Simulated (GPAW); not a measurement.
# Bands by layer and vacuum level of monolayer T-ZrS2, part 3 of 3

Aim: the bands that angle-resolved photoemission would see on monolayer T-ZrS2, and the vacuum level.

GPAW 26.7.0; DFT, PBEsol, PAW datasets of GPAW, plane waves, scalar-relativistic.

So far, gap on the k-mesh (eV): step 2 (relaxation) 1.03.

### 3. Layer-resolved bands, DOS and potential (continued)

Peaks of A(k,E) at the labelled points: for each region the eleven nearest the zero at most, each over 6 % of that point's highest, and the highest may be left out; weight and spread sum the levels within three half widths or 0.3 eV, so near peaks share levels. Peaks of the spectral function, the first 40 of 60 rows:

```csv
point,weight on,E (eV),A (1/eV),weight near the peak,rms spread of levels (eV)
K,total,-3.36,8.787,3,0.075
K,total,-3.24,5.764,3,0.075
K,total,-1.88,8.331,3,0.121
K,total,-1.64,4.704,3,0.121
K,total,2.38,4.069,1,0
K,total,3.16,7.898,2,0
K,top,-3.36,2.579,0.919,0.076
K,top,-3.22,1.872,0.919,0.076
K,top,-1.88,2.373,0.959,0.126
K,top,-1.64,1.787,0.959,0.126
K,top,2.38,0.442,0.107,0
K,top,3.16,1.194,0.303,0
K,middle,-3.36,1.647,0.496,0.064
K,middle,-1.88,2.449,0.655,0.063
K,middle,2.38,2.219,0.546,0
K,middle,3.16,4.226,1.071,0
Γ,total,-3.88,4.006,1,0
Γ,total,-2.7,7.94,2,0
Γ,total,-0.92,4.055,1,0
Γ,total,0,8.022,2,0
Γ,total,1.62,8.009,2,0
Γ,total,2.56,4.033,1,0
Γ,top,-3.88,1.012,0.253,0
Γ,top,-2.7,1.659,0.417,0
Γ,top,-0.92,1.159,0.285,0
Γ,top,0,2.992,0.748,0
Γ,top,1.62,0.785,0.193,0
Γ,top,2.56,1.095,0.274,0
Γ,middle,-3.88,1.582,0.396,0
Γ,middle,-2.7,2.823,0.712,0
Γ,middle,-0.92,0.842,0.208,0
Γ,middle,0,0.504,0.121,0
Γ,middle,1.62,4.395,1.104,0
Γ,middle,2.56,0.771,0.186,0
M,total,-4.42,4.001,1,0
M,total,-2.84,4.282,1,0
M,total,-2.46,5.43,2,0.062
M,total,-2.38,5.355,2,0.062
M,total,-1.22,4.349,2,0.134
M,total,-0.96,4.303,2,0.134
```

From the valence-band maximum. Planar mean, electrostatic potential against z:

z (Å), planar mean, electrostatic potential (eV) and a bar from the least value:
```
      0.0        6.4 ##############################
      0.5        6.4 ##############################
      1.0        6.4 ##############################
      1.5        6.4 ##############################
      2.0        6.4 ##############################
      2.5        6.4 ##############################
      3.0        6.4 ##############################
      3.5        6.4 ##############################
      4.0        6.4 ##############################
      4.5        6.4 ##############################
      5.0        6.4 ##############################
      5.5        6.3 ##############################
      6.0        6.1 ##############################
      6.5        4.7 ############################
      7.0       -1.2 ####################
      7.5      -13.0 #####
      8.0       -6.3 ##############
      8.5       -9.8 #########
      9.0      -16.7 
      9.5       -8.2 ###########
     10.0       -7.3 ############
     10.5      -11.9 ######
     11.0        0.4 ######################
     11.5        5.1 ############################
     12.0        6.1 ##############################
     12.5        6.3 ##############################
     13.0        6.4 ##############################
     13.5        6.4 ##############################
     14.0        6.4 ##############################
     14.5        6.4 ##############################
     15.0        6.4 ##############################
     15.5        6.4 ##############################
     16.0        6.4 ##############################
     16.5        6.4 ##############################
     17.0        6.4 ##############################
     17.5        6.4 ##############################
```

The DOS has structure finer than the step of the table below, so its rows give means over 0.5 eV, whole bins alone (the curve runs from -13.7 to 5.66 eV). Peaks (eV: height): -11.34: 7.39, -3.14: 5.21, -2.44: 6.45, -1.24: 4.62, -0.54: 3.05, 3.56: 4.10, 5.16: 3.46.

Table of DOS by E, zero at the valence-band maximum; means over each step:

E (eV), DOS (states/eV/cell) and a bar:
```
    -13.0       0.00 
    -12.5       0.39 ##
    -12.0       1.08 #######
    -11.5       4.89 ##############################
    -11.0       1.64 ##########
    -10.5       0.00 
    -10.0       0.00 
     -9.5       0.00 
     -9.0       0.00 
     -8.5       0.00 
     -8.0       0.00 
     -7.5       0.00 
     -7.0       0.00 
     -6.5       0.00 
     -6.0       0.00 
     -5.5       0.00 
     -5.0       0.00 
     -4.5       0.37 ##
     -4.0       1.46 #########
     -3.5       3.19 ####################
     -3.0       3.32 ####################
     -2.5       4.86 ##############################
     -2.0       3.47 #####################
     -1.5       1.87 ###########
     -1.0       3.26 ####################
     -0.5       2.01 ############
      0.0       0.18 #
      0.5       0.00 
      1.0       0.47 ###
      1.5       1.71 ###########
      2.0       2.00 ############
      2.5       1.52 #########
      3.0       2.42 ###############
      3.5       3.54 ######################
      4.0       0.33 ##
      4.5       1.32 ########
      5.0       2.94 ##################
```

Electrostatic potential energy averaged over the atom's compensation charge by atom:

```csv
atom,electrostatic potential energy averaged over the atom's compensation charge (eV)
S1,-189
Zr2,-101
S3,-189
```

States with weight above 0.08 nearest the zero at K of the zone, within the window kept, -4.4 to 4.9 eV (levels that the program groups as degenerate share a row):

```csv
E (eV),"weight, total","weight, top","weight, middle"
-3.37,2.00,0.58,0.39
-3.21,1.00,0.34,0.10
-1.89,2.00,0.56,0.61
-1.63,1.00,0.40,0.04
2.38,1.00,0.11,0.55
3.17,2.00,0.30,1.07
```

States with weight above 0.08 nearest the zero at Γ of the zone, within the window kept, -4.4 to 4.9 eV (levels that the program groups as degenerate share a row):

```csv
E (eV),"weight, total","weight, top","weight, middle"
-3.89,1.00,0.25,0.40
-2.69,2.00,0.42,0.71
-0.93,1.00,0.28,0.21
0.00,2.00,0.75,0.12
1.62,2.00,0.19,1.10
2.55,1.00,0.27,0.19
```

States with weight above 0.08 nearest the zero at M of the zone, within the window kept, -4.4 to 4.9 eV (levels that the program groups as degenerate share a row):

```csv
E (eV),"weight, total","weight, top","weight, middle"
-4.42,1.00,0.28,0.23
-2.85,1.00,0.35,0.13
-2.48,1.00,0.28,0.20
-2.36,1.00,0.28,0.30
-1.22,1.00,0.31,0.22
-0.95,1.00,0.35,0.10
1.03,1.00,0.23,0.30
3.44,1.00,0.02,0.83
3.77,1.00,0.06,0.68
```

The largest force component on a free atom is 0.008 eV/Å, so the atoms are at rest for these settings too.

### 4. Summary of results

| Quantity | Value |
| --- | --- |
| ionisation potential | 6.38 eV |
| electron affinity (Kohn–Sham) | 5.35 eV |

In words: The valence top of monolayer T-ZrS2 lies 6.38 eV below the vacuum and the lowest empty level 5.35 eV. The gap on the path is indirect, from Γ to M. The in-plane lattice is the parent's, not this functional's own, and band edges are sensitive to such strain. The affinity uses the Kohn–Sham gap, which is too small, so the true affinity is lower and the true ionisation potential usually higher.

What the underlying runs cost (GPAW, PBEsol, ZrS2, 3 atoms, cutoff 420 eV), all on 4 MPI ranks of Intel Xeon Platinum 8259CL at 2.50GHz (Skylake/Cascade Lake), shared host:

| run | k-mesh | wall time |
| --- | --- | --- |
| relaxation | 6×6×1 | 39 s |
| SCF and bands | 12×12×1 | 73 s |

[Logs are printed without paths, hosts, clocks, repeated set-up lines and the standing remarks that a program may print on its own settings, such as how far it seeks lower states.]

[Hosts, paths, dates, database ids (printed as entryN), source tags and the programs' standing remarks are cut or masked in the printed files.]

[Maps of the electrostatic potential energy from the unnamed code leave out the sawtooth potential of an applied field or a dipole correction, so their vacuum need not be flat; work functions include it.]
